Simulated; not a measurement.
**CaO (Fm-3m): Ge_Ca, q = 0**

Wanted: the geometry of Ge_Ca at charge 0 in CaO (Fm-3m), and the states that it brings. We take a cell of 54 host atoms with 1 Ca taken out and 1 Ge put in.

Calculated with an electronic-structure code; plane-wave PAW DFT, r2SCAN; relaxation and single points of a defect supercell.

## 1. The structure

The cell holds 54 atoms: 26 Ca, 27 O and 1 Ge. Its edges and angles: a = 10.173 Å, b = 10.173 Å, c = 10.173 Å, α = 60.0°, β = 60.0°, γ = 60.0°. It derives from CaO (space group Fm-3m). Nearest the centre at fractional (0.667, 0.667, 0.333): Ge51 at 0.00 Å, O28 at 2.40 Å, O44 at 2.40 Å, O32 at 2.40 Å, O34 at 2.40 Å, O46 at 2.40 Å, O50 at 2.40 Å, Ca21 at 3.39 Å.

As a file:

```xyz
54
Lattice="0.0000 7.1931 7.1931 7.1931 0.0000 7.1931 7.1931 7.1931 0.0000" Properties=species:S:1:pos:R:3 pbc="T T T"
Ca    0.0000    0.0000    0.0000
O     2.3977    2.3977    2.3977
Ca    2.3977    2.3977    0.0000
O     4.7954    4.7954    2.3977
Ca    4.7954    4.7954    0.0000
O     7.1931    7.1931    2.3977
Ca    2.3977    0.0000    2.3977
O     4.7954    2.3977    4.7954
Ca    4.7954    2.3977    2.3977
O     7.1931    4.7954    4.7954
Ca    7.1931    4.7954    2.3977
O     9.5908    7.1931    4.7954
Ca    4.7954    0.0000    4.7954
O     7.1931    2.3977    7.1931
Ca    7.1931    2.3977    4.7954
O     9.5908    4.7954    7.1931
Ca    9.5908    4.7954    4.7954
O    11.9885    7.1931    7.1931
Ca    0.0000    2.3977    2.3977
O     2.3977    4.7954    4.7954
Ca    2.3977    4.7954    2.3977
O     4.7954    7.1931    4.7954
Ca    4.7954    7.1931    2.3977
O     7.1931    9.5908    4.7954
Ca    2.3977    2.3977    4.7954
O     4.7954    4.7954    7.1931
Ca    4.7954    4.7954    4.7954
O     7.1931    7.1931    7.1931
Ca    7.1931    7.1931    4.7954
O     9.5908    9.5908    7.1931
Ca    4.7954    2.3977    7.1931
O     7.1931    4.7954    9.5908
Ca    7.1931    4.7954    7.1931
O     9.5908    7.1931    9.5908
Ca    9.5908    7.1931    7.1931
O    11.9885    9.5908    9.5908
Ca    0.0000    4.7954    4.7954
O     2.3977    7.1931    7.1931
Ca    2.3977    7.1931    4.7954
O     4.7954    9.5908    7.1931
Ca    4.7954    9.5908    4.7954
O     7.1931   11.9885    7.1931
Ca    2.3977    4.7954    7.1931
O     4.7954    7.1931    9.5908
Ca    4.7954    7.1931    7.1931
O     7.1931    9.5908    9.5908
Ca    7.1931    9.5908    7.1931
O     9.5908   11.9885    9.5908
Ca    4.7954    4.7954    9.5908
O     7.1931    7.1931   11.9885
Ge    7.1931    7.1931    9.5908
O     9.5908    9.5908   11.9885
Ca    9.5908    9.5908    9.5908
O    11.9885   11.9885   11.9885
```

Known beforehand: the electronic dielectric constant, 3.85, and the static one, 16.67, computed on the host (DFPT, PBEsol, on the r2SCAN cell), and a cell off the functional's own equilibrium shifts the ionic part.

The cell's shortest repeat is 10.2 Å.

## 2. Relaxing the atoms, r2SCAN

Each atom starts 0.05 Å or so off its site in a random direction: a symmetric start keeps its symmetry, and would miss off-centre moves and Jahn–Teller distortions. Forces are taken at one point at (¼, ¼, ¼).

q0.relax/input.yaml

```yaml
crystal:
  lattice:
    - [0.0, 2.39769239, 2.39769239]
    - [2.39769239, 0.0, 2.39769239]
    - [2.39769239, 2.39769239, 0.0]
  atoms:
    - { symbol: Ca, position: [0.0, 0.0, 0.0] }
    - { symbol: O, position: [0.5, 0.5, 0.5] }
  supercell: [3, 3, 3]
  defects: [{ substitution: { at: 50, symbol: Ge } }]
basis:
  ecutwfc: 500
  xc_grid: 2
hamiltonian:
  xc: r2scan
  pseudopotentials: { kind: paw, paw: { folder: soft_1 } }
kpoints:
  mp_grid: { grid: [1, 1, 1], shift: [0.25, 0.25, 0.25] }
scf:
  occupations: { method: fixed }
  max_iter: 80
output:
  forces: true
  charged_corrections: { epsilon: 3.85, static_epsilon: 16.67 }
relax:
  f_tol: 0.02
  max_steps: 80
  random_displacement: { amplitude: 0.05, seed: 3188 }
checkpoint:
  write: "../q0.relax.run"
  compress: false
  write_wavefunctions: true
  write_every: 100000
```

Started as:

```sh
dft run input.yaml --threads 4 --pin off --max-ram 15073MiB --backend cpu --events-out ev --progress --plain --runs-dir out
```

Numbers of over 12 decimals in the logs are rounded to 6 here.

What it wrote:

```text
[... repeated set-up lines and file paths are left out, and long positions are rounded to six places ...]
Engine: dft, aarch64-unknown-linux-gnu
Pseudopotentials: kind: paw
Pseudopotential: Ca, paw, valence charge 10, recommended cutoff 500 eV (meta_gga), soft_1/Ca.paw
Pseudopotential: O, paw, valence charge 6, recommended cutoff 500 eV (meta_gga), soft_1/O.paw
Pseudopotential: Ge, paw, valence charge 14, recommended cutoff 500 eV (meta_gga), soft_1/Ge.paw
Functional definition: r2SCAN
  parameter k0 = 0.174
  parameter k1 = 0.065
  parameter a1 = 4.9479
  exchange = r2scan_x(k0 = k0, k1 = k1, a1 = a1)
  correlation = r2scan_c
Crystal: 54 atoms, lattice volume = 744.345 Å³
Basis set: ecut = 500 eV, 18883 PW (Γ), exchange–correlation on 150×150×150 points (8 copies of the dense FFT grid, shifted against one another)
Bands: 272, of which v1, the nominal top of the filled ones, is band 218 counted from 1 (217 counted from 0)
Symmetry: 1 space group operations
k-points: 1
Non-local potential: Ca, projectors of the file, l = 0: 3, l = 1: 2, l = 2: 2
Non-local potential: O, projectors of the file, l = 0: 2, l = 1: 2, l = 2: 1
Non-local potential: Ge, projectors of the file, l = 0: 2, l = 1: 2, l = 2: 3, l = 3: 1
PAW form: soft (Blöchl's): semilocal exchange-correlation on the pseudo side does not see the compensation charge
PAW frozen core: Ca, regenerated for the run's functional (the file was generated under x = pbe(κ = 0.804, μ = 0.219515), c = pbe(β = 0.066725))
PAW frozen core: O, regenerated for the run's functional (the file was generated under x = pbe(κ = 0.804, μ = 0.219515), c = pbe(β = 0.066725))
PAW frozen core: Ge, regenerated for the run's functional (the file was generated under x = pbe(κ = 0.804, μ = 0.219515), c = pbe(β = 0.066725))
PAW one-centre angular grid: Ca, 302 points (default); XC on 160 Gauss nodes
PAW one-centre angular grid: O, 302 points (default); XC on 160 Gauss nodes
PAW one-centre angular grid: Ge, 590 points (default); XC on 160 Gauss nodes
Initial density: superposition of atomic densities (chi_scale 0.1, normalization cell, long waves kept (reshape's long-wave potential 0.21 eV rms))
Initial wavefunctions: pseudopotential atomic-orbital guess
Functional: x = r2scan, c = r2scan; τ floored in thin density (d = 2e-4 eV/Å³)
SCF iter   1: F=—  HF=-67122.786872 eV  |F-HF|=—  |Δ(HF+E_count)|=         —  Δρ=8.76e-2  dr2=6.07e1  dr2_τ=1.27e0  ethr=3.10e-3  ⟨swp⟩=5.0  Hψ=839  notcnv=0  defer=54
preconditioner: auto → Resta (q_TF=auto, 2.496 Å⁻¹)  ε∞=3.1  [insulator: Δε(μ)=0.466 eV  Ē_g=18.323 eV  n_scr=180 (ndim 8)  ℏωp=26.7 eV  f_vac=0.000  ε∞_Penn≈3.1]
SCF iter   2: F=—  HF=-67115.515443 eV  |F-HF|=—  |Δ(HF+E_count)|=    7.27e0  Δρ=3.76e-2  dr2=1.23e1  dr2_τ=1.69e0  ethr=3.10e-3  ⟨swp⟩=8.0  Hψ=830  notcnv=0  defer=52
SCF iter   3: F=—  HF=-67114.807348 eV  |F-HF|=—  |Δ(HF+E_count)|=   7.08e-1  Δρ=1.78e-2  dr2=2.48e0  dr2_τ=1.98e-1  ethr=2.83e-3  ⟨swp⟩=2.0  Hψ=380  notcnv=0  defer=50
SCF iter   4: F=—  HF=-67115.602559 eV  |F-HF|=—  |Δ(HF+E_count)|=   7.95e-1  Δρ=7.10e-3  dr2=4.00e-1  dr2_τ=2.11e-2  ethr=5.69e-4  ⟨swp⟩=2.0  Hψ=378  notcnv=0  defer=50
SCF iter   5: F=—  HF=-67115.671257 eV  |F-HF|=—  |Δ(HF+E_count)|=   6.87e-2  Δρ=3.12e-3  dr2=6.69e-2  dr2_τ=7.10e-3  ethr=9.18e-5  ⟨swp⟩=5.0  Hψ=422  notcnv=0  defer=52
SCF iter   6: F=—  HF=-67115.661220 eV  |F-HF|=—  |Δ(HF+E_count)|=   1.00e-2  Δρ=5.40e-4  dr2=1.74e-3  dr2_τ=2.19e-4  ethr=1.53e-5  ⟨swp⟩=2.0  Hψ=485  notcnv=0  defer=52
SCF iter   7: F=—  HF=-67115.664005 eV  |F-HF|=—  |Δ(HF+E_count)|=   2.78e-3  Δρ=2.07e-4  dr2=2.32e-4  dr2_τ=2.95e-5  ethr=3.98e-7  ⟨swp⟩=2.0  Hψ=417  notcnv=0  defer=52
SCF iter   8: F=—  HF=-67115.664042 eV  |F-HF|=—  |Δ(HF+E_count)|=   3.72e-5  Δρ=8.96e-5  dr2=4.64e-5  dr2_τ=6.13e-6  ethr=5.33e-8  ⟨swp⟩=3.0  Hψ=416  notcnv=0  defer=52
SCF iter   9: F=-67115.664041 eV  HF=-67115.664041 eV  |F-HF|=2.99e-8  |Δ(HF+E_count)|=   5.26e-7  Δρ=2.28e-5  dr2=2.49e-6  dr2_τ=3.92e-7  ethr=2.29e-9  ⟨swp⟩=5.0  Hψ=792  notcnv=0
SCF 1 converged in 9 iterations: F = -67115.664041 eV  dr2 = 2.49e-6
  greatest PAW one-centre occupation: 0.998 electrons in one spin orbital (limit 2), on the Ge atom at site 50 (counted from 0), in its partial waves of l = 2
relax step   1: F+E_penalty+E_count = -67115.66404132 eV  Δ(F+E_penalty+E_count) = +0.000e0 eV  max|allowed force component| = 8.659e-1 eV/Å  Δτ_max = 0.0000 Å  (9 SCF iters, dr2 threshold 1.00e-5 eV, accepted)
[... the SCF cycles and remarks between the steps are left out from here to the last step ...]
relax step   2: F+E_penalty+E_count = -67115.56414349 eV  Δ(F+E_penalty+E_count) = +9.990e-2 eV  max|allowed force component| = 8.790e-1 eV/Å  Δτ_max = 0.1468 Å  (7 SCF iters, dr2 threshold 4.69e-5 eV, rejected (line search))
relax step   3: F+E_penalty+E_count = -67116.24252898 eV  Δ(F+E_penalty+E_count) = -5.785e-1 eV  max|allowed force component| = 1.123e-1 eV/Å  Δτ_max = 0.0734 Å  (10 SCF iters, accepted)
relax step   4: F+E_penalty+E_count = -67116.25366668 eV  Δ(F+E_penalty+E_count) = -1.114e-2 eV  max|allowed force component| = 1.658e-1 eV/Å  Δτ_max = 0.0311 Å  (7 SCF iters, dr2 threshold 7.88e-7 eV, accepted)
relax step   5: F+E_penalty+E_count = -67116.30377376 eV  Δ(F+E_penalty+E_count) = -5.011e-2 eV  max|allowed force component| = 2.062e-1 eV/Å  Δτ_max = 0.1480 Å  (8 SCF iters, dr2 threshold 1.72e-6 eV, accepted)
relax step   6: F+E_penalty+E_count = -67116.20331704 eV  Δ(F+E_penalty+E_count) = +1.005e-1 eV  max|allowed force component| = 1.351e0 eV/Å  Δτ_max = 0.1726 Å  (7 SCF iters, dr2 threshold 4.25e-5 eV, rejected (line search))
relax step   7: F+E_penalty+E_count = -67116.37050568 eV  Δ(F+E_penalty+E_count) = -6.673e-2 eV  max|allowed force component| = 1.294e-1 eV/Å  Δτ_max = 0.0863 Å  (9 SCF iters, accepted)
relax step   8: F+E_penalty+E_count = -67116.39774287 eV  Δ(F+E_penalty+E_count) = -2.724e-2 eV  max|allowed force component| = 8.301e-2 eV/Å  Δτ_max = 0.0956 Å  (7 SCF iters, dr2 threshold 6.60e-6 eV, accepted)
relax step   9: F+E_penalty+E_count = -67116.40120589 eV  Δ(F+E_penalty+E_count) = -3.463e-3 eV  max|allowed force component| = 1.111e-2 eV/Å  Δτ_max = 0.0208 Å  (5 SCF iters, dr2 threshold 2.71e-6 eV, accepted)
iter 1 solved again at ethr=2.05e-10 eV; its pass at ethr=3.10e-3 eV (dr2=8.95e-7 eV) is discarded
SCF iter   1: F=—  HF=-67116.401206 eV  |F-HF|=—  |Δ(HF+E_count)|=         —  Δρ=1.29e-5  dr2=8.96e-7  dr2_τ=1.45e-7  ethr=2.05e-10  ⟨swp⟩=1.0  Hψ=664  notcnv=0  defer=48
SCF iter   2: F=—  HF=-67116.401206 eV  |F-HF|=—  |Δ(HF+E_count)|=   2.12e-7  Δρ=7.05e-6  dr2=2.92e-7  dr2_τ=2.66e-8  ethr=2.05e-10  ⟨swp⟩=2.0  Hψ=333  notcnv=0  defer=48
SCF iter   3: F=—  HF=-67116.401206 eV  |F-HF|=—  |Δ(HF+E_count)|=   2.01e-7  Δρ=4.07e-6  dr2=1.04e-7  dr2_τ=1.32e-8  ethr=2.29e-11  ⟨swp⟩=4.0  Hψ=793  notcnv=0
SCF iter   4: F=-67116.401206 eV  HF=-67116.401206 eV  |F-HF|=7.28e-11  |Δ(HF+E_count)|=   1.48e-8  Δρ=6.70e-7  dr2=2.38e-9  dr2_τ=1.65e-10  ethr=2.29e-11  ⟨swp⟩=4.0  Hψ=683  notcnv=0
SCF 10 converged in 4 iterations: F = -67116.401206 eV  dr2 = 2.38e-9
relax step  10: F+E_penalty+E_count = -67116.40120614 eV  Δ(F+E_penalty+E_count) = -2.519e-7 eV  max|allowed force component| = 1.124e-2 eV/Å  Δτ_max = 0.0000 Å  (4 SCF iters, accepted)
NSCF: frozen V_eff on 1 k-points
the band table was solved once a step of the walk had ended and its energy, with any forces and stress, was formed, with the checks that follow a solve (1226 applications of the Hamiltonian). They found nothing against the state; [...]
iter 1 solved again at ethr=1.00e-12 eV; its pass at ethr=3.10e-3 eV (dr2=2.40e-9 eV) is discarded
SCF iter   1: F=—  HF=-67116.401206 eV  |F-HF|=—  |Δ(HF+E_count)|=         —  Δρ=6.71e-7  dr2=2.39e-9  dr2_τ=1.65e-10  ethr=1.00e-12  ⟨swp⟩=2.0  Hψ=973  notcnv=0
SCF iter   2: F=-67116.401206 eV  HF=-67116.401206 eV  |F-HF|=1.31e-10  |Δ(HF+E_count)|=  3.06e-10  Δρ=3.57e-7  dr2=7.88e-10  dr2_τ=4.02e-11  ethr=1.00e-12  ⟨swp⟩=2.0  Hψ=468  notcnv=0
SCF 11 converged in 2 iterations: F = -67116.401206 eV  dr2 = 7.88e-10
NSCF: frozen V_eff on 1 k-points
the band table was solved once a step of the walk had ended and its energy, with any forces and stress, was formed, with the checks that follow a solve (885 applications of the Hamiltonian). They found nothing against the state; [...]
SCF converged after 2 iterations
Free energy (F): -67116.401206 eV
Harris-Foulkes:  -67116.401206 eV  (|F-HF|=1.31e-10)
Internal energy: -67116.401206 eV  (E = F + TS)
E sigma→0 (E₀):  -67116.401206 eV
Fermi energy:    8.803859 eV
--- Per-component energies (eV) ---
  E_band       = -3079.886771
  E_kinetic    = 11357.847687
  E_local      = -25599.188096  (includes V_loc(G=0)·N_el)
  E_nonlocal   = 3938.731386
  E_hartree    = 8826.221416
  E_xc         = -5342.999519
  E_vxc        = -7584.131170  (∫ρ·V_xc dr)
  E_paw        = -29114.074925  (= ΣΔE_a)
  E_vpaw       = -3311.360973  (= ΣTr[D̂ρ^β])
  E_aug_tail   = 0.007202  (compensation charges beyond the density's cutoff)
  E_vtau       = 465.764237  (kinetic-family band-sum trace: ∫τ·v_τ [+ j·A + Jᵃ·Aᵃ] dr)
  E_ewald      = -31175.260883
  E_core_change = -7.685475  (= ΣΔE_core)
  E_smearing   = -0.000000  (= −TS)
  E_closure    = -0.000000  (closes the sum)
  Σ components = -67116.401206   (vs F -67116.401206, Δ=0.00e0)
--- Forces (eV/Å), atoms counted from 1 ---
  atom   1  Ca    -0.00142961    -0.00155571     0.00387392
  atom   2  O     -0.00259574    -0.00389135     0.00037237
  [... 25 atoms left out ...]
  atom  28  O     -0.00005115    -0.00062306    -0.00886855
  [... 3 atoms left out ...]
  atom  32  O     -0.00654477    -0.00726593     0.00879829
  atom  33  Ca     0.00480435     0.01095118    -0.00531534
  atom  34  O      0.00751934     0.00014231    -0.00004385
  atom  35  Ca    -0.00428915    -0.00279305     0.00402675
  [... 8 atoms left out ...]
  atom  44  O     -0.00452943    -0.00549329     0.00593615
  atom  45  Ca     0.01037414     0.00439490    -0.00643063
  atom  46  O     -0.00066541     0.00967125     0.00074633
  [... 3 atoms left out ...]
  atom  50  O     -0.00603700    -0.00816759     0.00434415
  atom  51  Ge     0.00680606     0.00510004    -0.00621607
  [... 3 atoms left out ...]
  max |Σ_I F_I| component: 1.55e-2 eV/Å
--- Band table (eV) ---
  k-point 0: bands = ["-31.7326", "-31.7043", "-31.7015", "-31.6170", [... 264 left out ...] "15.8228", "15.8310", "15.8735", "15.8839"]
--- Relaxed structure (10 steps of the walk, 8 accepted, 0 SCFs on fresh bases) ---
  F+E_penalty+E_count = -67116.40120614 eV   max|allowed force component| = 1.124e-2 eV/Å
  atoms:
    - { symbol: Ca, position: [-0.000884, 0.000136, 0.001798] }
    - { symbol: O, position: [0.166257, 0.167249, 0.167846] }
    [... 25 atoms left out ...]
    - { symbol: O, position: [0.485861, 0.486865, 0.511930] }
    [... 3 atoms left out ...]
    - { symbol: O, position: [0.516776, 0.825435, 0.167019] }
    - { symbol: Ca, position: [0.335198, 0.661859, 0.337303] }
    - { symbol: O, position: [0.485597, 0.849714, 0.511593] }
    - { symbol: Ca, position: [0.340103, 0.667634, 0.658633] }
    [... 8 atoms left out ...]
    - { symbol: O, position: [0.824572, 0.517673, 0.166851] }
    - { symbol: Ca, position: [0.660837, 0.336253, 0.337281] }
    - { symbol: O, position: [0.848664, 0.486605, 0.511642] }
    [... 3 atoms left out ...]
    - { symbol: O, position: [0.824215, 0.825194, 0.166597] }
    - { symbol: Ge, position: [0.679596, 0.680616, 0.293571] }
    [... 3 atoms left out ...]
```

The job ended after 2.4 min (4 threads of Arm Neoverse V2, shared host; peak memory 1.9 GiB; 9.1 min of CPU time).

Relaxation path:

```tsv
step	energy less that of the first step (eV)	largest force component (eV/Å)
1	0.0000	0.8659
2	0.0999	0.8790
3	-0.5785	0.1123
4	-0.5896	0.1658
5	-0.6397	0.2062
6	-0.5393	1.3515
7	-0.7065	0.1294
8	-0.7337	0.0830
9	-0.7372	0.0111
10	-0.7372	0.0112
```

Relaxation steps 2, 6 were tried and not accepted.

The atoms that moved most (Å, from the sites as typed, ahead of the random displacement, the mean shift of all atoms taken out):

```tsv
atom	dx	dy	dz	length
Ge51	-0.189	-0.189	0.192	0.329
O46	-0.016	0.198	0.012	0.199
O34	0.198	-0.016	0.013	0.199
O28	-0.012	-0.012	-0.198	0.199
O50	-0.063	-0.062	-0.126	0.154
O32	-0.058	0.127	0.062	0.153
O44	0.125	-0.058	0.062	0.151
O6	0.047	0.047	-0.047	0.082
```

The largest force component ends at 0.0112 eV/Å, within the tolerance of 0.02 eV/Å. The energy fell by 0.74 eV, counted from the randomly displaced start.

Neighbours of Ge51 at the end:

```tsv
atom	distance (Å)
O50	2.088
O32	2.090
O44	2.092
O34	2.796
O46	2.796
O28	2.798
Ca37	3.195
Ca13	3.195
Ca49	3.197
```

[end of part 1 of 2]

[Logs are printed without paths, hosts, clocks, repeated set-up lines and the standing remarks that a program may print on its own settings, such as how far it seeks lower states.]

[Hosts, paths, dates, database ids (printed as entryN), source tags and the programs' standing remarks are cut or masked in the printed files.]

[A defect's name tells the site on which it was built; relaxed atoms can leave that site.]

[For some hosts the program warned that the k-mesh of the response run may be too coarse for force constants and the static dielectric constant; such warnings are not shown here.]
